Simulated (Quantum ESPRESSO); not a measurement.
# Bands by layer and vacuum level of monolayer T-MgI2, part 7 of 7

How far below the vacuum do the levels of monolayer T-MgI2 lie, and where along the normal do they sit?

Quantum ESPRESSO 7.5; DFT, PBEsol, plane waves, ultrasoft GBRV pseudopotentials, scalar-relativistic (the session's first sound run).

So far, gap on the k-mesh (eV): step 3 (relaxation) 3.60; step 8 (with spin–orbit coupling: self-consistent run) 3.24.

## 10. With spin–orbit coupling

Level of this step: DFT, PBEsol, plane waves, norm-conserving PseudoDojo pseudopotentials, with spin-orbit coupling (Quantum ESPRESSO).

The bands are solved at chosen points on the fixed potential.

bands.in reads:

```
&control
  calculation = 'bands'
  prefix = 'pes'
  outdir = './tmp'
  pseudo_dir = './pp'
  verbosity = 'high'
/
&system
  ibrav = 0
  nat = 3
  ntyp = 2
  ecutwfc = 84.0
  ecutrho = 336.0
  occupations = 'smearing'
  nbnd = 40
  smearing = 'fd'
  degauss = 0.00147
  noncolin = .true.
  lspinorb = .true.
/
&electrons
  conv_thr = 1.8e-08
  mixing_beta = 0.3
  electron_maxstep = 120
  mixing_mode = 'local-TF'
  diago_full_acc = .true.
/
ATOMIC_SPECIES
I 126.9045 I.upf
Mg 24.3050 Mg.upf
CELL_PARAMETERS angstrom
 4.084092820 -0.000000000 0.000000000
 -2.042046410 3.536928130 0.000000000
 0.000000000 0.000000000 18.440000000
ATOMIC_POSITIONS crystal
I 0.333333330 0.666666670 0.590738350
Mg 0.000000000 0.000000000 0.500000000
I 0.666666670 0.333333330 0.409261650
K_POINTS crystal
61
 0.33333333 0.33333333 0.00000000 1
 0.31666667 0.31666667 0.00000000 1
 0.30000000 0.30000000 0.00000000 1
 0.28333333 0.28333333 0.00000000 1
 0.26666667 0.26666667 0.00000000 1
 0.25000000 0.25000000 0.00000000 1
 ! [... 53 more points ...]
 0.34166667 0.31666667 0.00000000 1
 0.33333333 0.33333333 0.00000000 1
```

Command:

```console
$ OMP_NUM_THREADS=1 mpirun -n 4 pw.x -nk 4 -in bands.in > bands.out
```

The program printed:

```text
[banner, memory and clock lines left out]
Program PWSCF v.7.5 starts

          URL

     Atomic positions and unit cell read from directory:
     ./tmp/pes.save/

     Message from routine setup:
     using ibrav=0 with symmetry is DISCOURAGED, use correct ibrav instead

     G-vector sticks info

     bravais-lattice index     =            0
     lattice parameter (alat)  =       7.7178  a.u.
     unit-cell volume          =    1797.5433 (a.u.)^3
     number of atoms/cell      =            3
     number of atomic types    =            2
     number of electrons       =        24.00
     number of Kohn-Sham states=           40
     kinetic-energy cutoff     =      84.0000  Ry
     charge density cutoff     =     336.0000  Ry
     Exchange-correlation= PBESOL
                           (   1   4  10   8   0   0   0)
     Non magnetic calculation with spin-orbit

     celldm(1)=   7.717817  celldm(2)=   0.000000  celldm(3)=   0.000000
     celldm(4)=   0.000000  celldm(5)=   0.000000  celldm(6)=   0.000000

     crystal axes: (cart. coord. in units of alat)
               a(1) = (   1.000000  -0.000000   0.000000 )
               a(2) = (  -0.500000   0.866025   0.000000 )
               a(3) = (   0.000000   0.000000   4.515079 )

     reciprocal axes: (cart. coord. in units 2 pi/alat)
               b(1) = (  1.000000  0.577350 -0.000000 )
               b(2) = (  0.000000  1.154701 -0.000000 )
               b(3) = ( -0.000000 -0.000000  0.221480 )

     PseudoPot. # 1 for I  read from file:
     ./pp/I.upf
     Pseudo is Norm-conserving + core correction, Zval =  7.0
     Generated using ONCVPSP code by D. R. Hamann
     Using radial grid of 1210 points, 10 beta functions with:
                l(1) =   0
                l(2) =   0
                l(3) =   1
                l(4) =   1
                l(5) =   1
                l(6) =   1
                l(7) =   2
                l(8) =   2
                l(9) =   2
               l(10) =   2

     PseudoPot. # 2 for Mg read from file:
     ./pp/Mg.upf
     Pseudo is Norm-conserving, Zval = 10.0
     Generated using ONCVPSP code by D. R. Hamann
     Using radial grid of 1510 points,  6 beta functions with:
                l(1) =   0
                l(2) =   0
                l(3) =   1
                l(4) =   1
                l(5) =   1
                l(6) =   1

     atomic species   valence    mass     pseudopotential
     I                 7.00   126.90450     I ( 1.00)
     Mg               10.00    24.30500     Mg( 1.00)

     12 Sym. Ops., with inversion, found

                                    s                        frac. trans.

      isym =  1     identity

 cryst.   s( 1) = (     1          0          0      )
                  (     0          1          0      )
                  (     0          0          1      )

 cart.    s( 1) = (  1.0000000 -0.0000000  0.0000000 )
                  (  0.0000000  1.0000000  0.0000000 )
                  (  0.0000000  0.0000000  1.0000000 )

      isym =  2     180 deg rotation - cart. axis [1,0,0]

 cryst.   s( 2) = (     1          0          0      )
                  (    -1         -1          0      )
                  (     0          0         -1      )

 cart.    s( 2) = (  1.0000000  0.0000000  0.0000000 )
                  (  0.0000000 -1.0000000  0.0000000 )
                  (  0.0000000  0.0000000 -1.0000000 )

      isym =  3     120 deg rotation - cryst. axis [0,0,1]

 cryst.   s( 3) = (     0          1          0      )
                  (    -1         -1          0      )
                  (     0          0          1      )

 cart.    s( 3) = ( -0.5000000 -0.8660254  0.0000000 )
                  (  0.8660254 -0.5000000  0.0000000 )
                  (  0.0000000  0.0000000  1.0000000 )

      isym =  4     120 deg rotation - cryst. axis [0,0,-1]

 cryst.   s( 4) = (    -1         -1          0      )
                  (     1          0          0      )
                  (     0          0          1      )

 cart.    s( 4) = ( -0.5000000  0.8660254  0.0000000 )
                  ( -0.8660254 -0.5000000  0.0000000 )
                  (  0.0000000  0.0000000  1.0000000 )

      isym =  5     180 deg rotation - cryst. axis [0,1,0]

 cryst.   s( 5) = (    -1         -1          0      )
[...]
cart.    s( 5) = ( -0.5000000 -0.8660254  0.0000000 )
[...]
isym =  6     180 deg rotation - cryst. axis [1,1,0]

 cryst.   s( 6) = (     0          1          0      )
[...]
cart.    s( 6) = ( -0.5000000  0.8660254  0.0000000 )
[...]
isym =  7     inversion

 cryst.   s( 7) = (    -1          0          0      )
[...]
cart.    s( 7) = ( -1.0000000  0.0000000  0.0000000 )
[...]
isym =  8     inv. 180 deg rotation - cart. axis [1,0,0]

 cryst.   s( 8) = (    -1          0          0      )
[...]
cart.    s( 8) = ( -1.0000000 -0.0000000  0.0000000 )
[...]
isym =  9     inv. 120 deg rotation - cryst. axis [0,0,1]

 cryst.   s( 9) = (     0         -1          0      )
[...]
cart.    s( 9) = (  0.5000000  0.8660254  0.0000000 )
[...]
isym = 10     inv. 120 deg rotation - cryst. axis [0,0,-1]

 cryst.   s(10) = (     1          1          0      )
[...]
cart.    s(10) = (  0.5000000 -0.8660254  0.0000000 )
[...]
isym = 11     inv. 180 deg rotation - cryst. axis [0,1,0]

 cryst.   s(11) = (     1          1          0      )
                  (     0         -1          0      )
                  (     0          0          1      )

 cart.    s(11) = (  0.5000000  0.8660254  0.0000000 )
                  (  0.8660254 -0.5000000  0.0000000 )
                  (  0.0000000  0.0000000  1.0000000 )

      isym = 12     inv. 180 deg rotation - cryst. axis [1,1,0]

 cryst.   s(12) = (     0         -1          0      )
                  (    -1          0          0      )
                  (     0          0          1      )

 cart.    s(12) = (  0.5000000 -0.8660254  0.0000000 )
                  ( -0.8660254 -0.5000000  0.0000000 )
                  (  0.0000000  0.0000000  1.0000000 )

   Cartesian axes

     site n.     atom                  positions (alat units)
         1        I      tau(   1) = (  -0.0000000   0.5773503   2.6672301  )
         2        Mg     tau(   2) = (   0.0000000   0.0000000   2.2575393  )
         3        I      tau(   3) = (   0.5000000   0.2886751   1.8478485  )

   Crystallographic axes

     site n.     atom                  positions (cryst. coord.)
         1        I      tau(   1) = (  0.3333333  0.6666667  0.5907383  )
         2        Mg     tau(   2) = (  0.0000000  0.0000000  0.5000000  )
         3        I      tau(   3) = (  0.6666667  0.3333333  0.4092616  )

     number of k points=    61  Fermi-Dirac smearing, width (Ry)=  0.0015
                       cart. coord. in units 2pi/alat
        k(    1) = (   0.3333333   0.5773503   0.0000000), wk =   0.0163934
        k(    2) = (   0.3166667   0.5484828   0.0000000), wk =   0.0163934
        k(    3) = (   0.3000000   0.5196152   0.0000000), wk =   0.0163934
        k(    4) = (   0.2833333   0.4907477   0.0000000), wk =   0.0163934
        k(    5) = (   0.2666667   0.4618802   0.0000000), wk =   0.0163934
        k(    6) = (   0.2500000   0.4330127   0.0000000), wk =   0.0163934
        k(    7) = (   0.2333333   0.4041452   0.0000000), wk =   0.0163934
        k(    8) = (   0.2166667   0.3752777   0.0000000), wk =   0.0163934
        k(    9) = (   0.2000000   0.3464102   0.0000000), wk =   0.0163934
        k(   10) = (   0.1833333   0.3175426   0.0000000), wk =   0.0163934
        k(   11) = (   0.1666667   0.2886751   0.0000000), wk =   0.0163934
        k(   12) = (   0.1500000   0.2598076   0.0000000), wk =   0.0163934
        k(   13) = (   0.1333333   0.2309401   0.0000000), wk =   0.0163934
        k(   14) = (   0.1166667   0.2020726   0.0000000), wk =   0.0163934
        k(   15) = (   0.1000000   0.1732051   0.0000000), wk =   0.0163934
        k(   16) = (   0.0833333   0.1443376   0.0000000), wk =   0.0163934
[...]
cryst. coord.
[...]
k(   54) = (   0.3916667   0.2166667   0.0000000), wk =   0.0163934
        k(   55) = (   0.3833333   0.2333333   0.0000000), wk =   0.0163934
        k(   56) = (   0.3750000   0.2500000   0.0000000), wk =   0.0163934
        k(   57) = (   0.3666667   0.2666667   0.0000000), wk =   0.0163934
        k(   58) = (   0.3583333   0.2833333   0.0000000), wk =   0.0163934
        k(   59) = (   0.3500000   0.3000000   0.0000000), wk =   0.0163934
        k(   60) = (   0.3416667   0.3166667   0.0000000), wk =   0.0163934
        k(   61) = (   0.3333333   0.3333333   0.0000000), wk =   0.0163934

     Dense  grid:   186863 G-vectors     FFT dimensions: (  45,  45, 216)

     Dynamical RAM for                 wfc:      28.53 MB

     Dynamical RAM for     wfc (w. buffer):      28.53 MB

     Dynamical RAM for           str. fact:       5.70 MB

     Dynamical RAM for           local pot:       0.00 MB

     Dynamical RAM for          nlocal pot:      29.24 MB

     Dynamical RAM for                qrad:       7.71 MB

     Dynamical RAM for          rho,v,vnew:      74.26 MB

     Dynamical RAM for           G-vectors:      12.12 MB

     Dynamical RAM for          h,s,v(r/c):       0.29 MB

     Dynamical RAM for          <psi|beta>:       0.10 MB

     Dynamical RAM for                 psi:      57.05 MB

     Dynamical RAM for                hpsi:      57.05 MB

     Dynamical RAM for      wfcinit/wfcrot:      42.83 MB

     The potential is recalculated from file :
     ./tmp/pes.save/charge-density

     Starting wfcs are   26 randomized atomic wfcs +   14 random wfcs

     Band Structure Calculation
     Davidson diagonalization with overlap

     Computing kpt #:     1  of    16 on this pool

     Computing kpt #:     2  of    16 on this pool

     Computing kpt #:     3  of    16 on this pool

     Computing kpt #:     4  of    16 on this pool

     Computing kpt #:     5  of    16 on this pool

     Computing kpt #:     6  of    16 on this pool

     Computing kpt #:     7  of    16 on this pool

     Computing kpt #:     8  of    16 on this pool

     Computing kpt #:     9  of    16 on this pool

     Computing kpt #:    10  of    16 on this pool

     Computing kpt #:    11  of    16 on this pool

     Computing kpt #:    12  of    16 on this pool

     Computing kpt #:    13  of    16 on this pool

     Computing kpt #:    14  of    16 on this pool

     Computing kpt #:    15  of    16 on this pool

     Computing kpt #:    16  of    16 on this pool

     ethr =  7.50E-11,  avg # of iterations = 49.6

     End of band structure calculation

          k = 0.3333 0.5774 0.0000 ( 23379 PWs)   bands (ev):

   -77.4256 -77.4256 -44.5586 -44.5586 -44.2721 -44.2721 -44.2691 -44.2691
   -13.8311 -13.8311 -13.8310 -13.8310  -6.0667  -6.0667  -5.5758  -5.5758
    -5.1434  -5.1434  -4.7552  -4.7552  -3.5670  -3.5670  -3.4195  -3.4195
     1.7875   1.7875   3.6594   3.6594   3.7079   3.7079   5.3975   5.3975
     5.4577   5.4577   5.7385   5.7385   5.8831   5.8831   6.1345   6.1345

          k = 0.3167 0.5485 0.0000 ( 23397 PWs)   bands (ev):

   -77.4256 -77.4256 -44.5586 -44.5586 -44.2721 -44.2721 -44.2691 -44.2691
   -13.8510 -13.8510 -13.8166 -13.8166  -6.0760  -6.0760  -5.5785  -5.5785
    -5.1281  -5.1281  -4.7253  -4.7253  -3.5864  -3.5864  -3.4001  -3.4001
     1.7894   1.7894   3.6040   3.6040   3.7634   3.7634   5.3172   5.3172
     5.4200   5.4200   5.6715   5.6715   5.8783   5.8783   6.1378   6.1378

          k = 0.3000 0.5196 0.0000 ( 23383 PWs)   bands (ev):

   -77.4256 -77.4256 -44.5586 -44.5586 -44.2721 -44.2721 -44.2691 -44.2691
   -13.8784 -13.8784 -13.8067 -13.8067  -6.0930  -6.0930  -5.5873  -5.5873
    -5.0797  -5.0797  -4.6475  -4.6475  -3.6309  -3.6309  -3.3555  -3.3555
     1.8000   1.8000   3.5150   3.5150   3.8541   3.8541   5.1424   5.1424
     5.3597   5.3597   5.5721   5.5721   5.7628   5.7628   6.0861   6.0861

          k = 0.2833 0.4907 0.0000 ( 23359 PWs)   bands (ev):

   -77.4256 -77.4256 -44.5586 -44.5586 -44.2721 -44.2721 -44.2691 -44.2691
[...]
k = 0.2667 0.4619 0.0000 ( 23353 PWs)   bands (ev):

[...]
k = 0.2500 0.4330 0.0000 ( 23347 PWs)   bands (ev):

[...]
k = 0.2333 0.4041 0.0000 ( 23355 PWs)   bands (ev):

[...]
k = 0.2167 0.3753 0.0000 ( 23365 PWs)   bands (ev):

[...]
k = 0.2000 0.3464 0.0000 ( 23357 PWs)   bands (ev):

[...]
k = 0.1833 0.3175 0.0000 ( 23335 PWs)   bands (ev):

[...]
k = 0.1667 0.2887 0.0000 ( 23331 PWs)   bands (ev):

[...]
k = 0.1500 0.2598 0.0000 ( 23327 PWs)   bands (ev):

[...]
k = 0.1333 0.2309 0.0000 ( 23353 PWs)   bands (ev):

[...]
k = 0.1167 0.2021 0.0000 ( 23377 PWs)   bands (ev):

[...]
k = 0.1000 0.1732 0.0000 ( 23393 PWs)   bands (ev):

[...]
k = 0.0833 0.1443 0.0000 ( 23401 PWs)   bands (ev):

[...]
k = 0.3917 0.4763 0.0000 ( 23410 PWs)   bands (ev):

[...]
k = 0.3833 0.4907 0.0000 ( 23394 PWs)   bands (ev):

[...]
k = 0.3750 0.5052 0.0000 ( 23400 PWs)   bands (ev):

[...]
k = 0.3667 0.5196 0.0000 ( 23403 PWs)   bands (ev):

[...]
k = 0.3583 0.5340 0.0000 ( 23399 PWs)   bands (ev):

[...]
k = 0.3500 0.5485 0.0000 ( 23389 PWs)   bands (ev):

[...]
k = 0.3417 0.5629 0.0000 ( 23379 PWs)   bands (ev):

[...]
-5.1395  -5.1395  -4.7472  -4.7472  -3.5716  -3.5716  -3.4148  -3.4148
     1.7874   1.7874   3.6467   3.6467   3.7205   3.7205   5.3702   5.3702
     5.4292   5.4292   5.7378   5.7378   5.8868   5.8868   6.1461   6.1461

          k = 0.3333 0.5774 0.0000 ( 23379 PWs)   bands (ev):

   -77.4256 -77.4256 -44.5586 -44.5586 -44.2721 -44.2721 -44.2691 -44.2691
   -13.8311 -13.8311 -13.8310 -13.8310  -6.0667  -6.0667  -5.5758  -5.5758
    -5.1434  -5.1434  -4.7552  -4.7552  -3.5670  -3.5670  -3.4195  -3.4195
     1.7875   1.7875   3.6594   3.6594   3.7079   3.7079   5.3975   5.3975
     5.4577   5.4577   5.7385   5.7385   5.8831   5.8831   6.1345   6.1345

     XML data file, pseudopotentials, collected wavefunctions

                                        0.00s GPU  (     747 calls)
```

The job ended after 6.4 min (4 MPI ranks of Arm Neoverse V2, shared host; 26 min of CPU time).

Numbers from this step:

```
gap on the path              : 3.237 eV
least direct gap on the path : 3.759 eV
valence top on path          : 2.00e-4 eV
```

Electronic bands along the path, in eV, zero at the valence-band maximum; v1 is the highest filled band, c1 the lowest empty one:

```csv
point,v4,v3,v2,v1
K,-1.30,-1.30,-1.15,-1.15
halfway,-1.13,-1.13,-0.68,-0.68
Γ,-0.30,-0.30,0.00,0.00
halfway,-1.00,-1.00,-0.44,-0.44
M,-1.43,-1.43,-0.69,-0.69
halfway,-1.37,-1.37,-0.97,-0.97
K,-1.30,-1.30,-1.15,-1.15
```

## 11. Results

```json
{
 "ionisation potential": "6.31 eV",
 "electron affinity (Kohn–Sham)": "2.71 eV"
}
```

The valence top of monolayer T-MgI2 lies 6.31 eV below the vacuum and the lowest empty level 2.71 eV without spin–orbit coupling (5.92 and 2.69 eV with it). The gap on the path is indirect, from Γ to M. The scalar-relativistic gap is 0.19 eV wider than in the crystal as given, the usual direction, since the bands that disperse along the stacking narrow in few sheets; relaxation of the sheet may add to it. At 21.2 eV the valence spectrum has its highest listed peaks within 9.85 eV at 0.8 eV (I 5p) and 3.0 eV (I 5p). At 1486.7 eV the valence spectrum has its highest listed peaks within 13 eV at 0.8 eV (I 5p), 3.1 eV (I 5p) and 11.4 eV (I 5s). The shell named is the one with most of the intensity, cross sections included, not always the one with most states there. In the main run, from 1486.7 eV towards hard X-rays the I 5s share grows by 11 points, as its cross section falls more slowly with photon energy than those of the shells it gains on. The affinity uses the Kohn–Sham gap, which is too small, so the true affinity is lower and the true ionisation potential usually higher.

[Logs are printed without paths, hosts, clocks, repeated set-up lines and the standing remarks that a program may print on its own settings, such as how far it seeks lower states.]

[Hosts, paths, dates, database ids (printed as entryN), source tags and the programs' standing remarks are cut or masked in the printed files.]

[Maps of the electrostatic potential energy from the unnamed code leave out the sawtooth potential of an applied field or a dipole correction, so their vacuum need not be flat; work functions include it.]
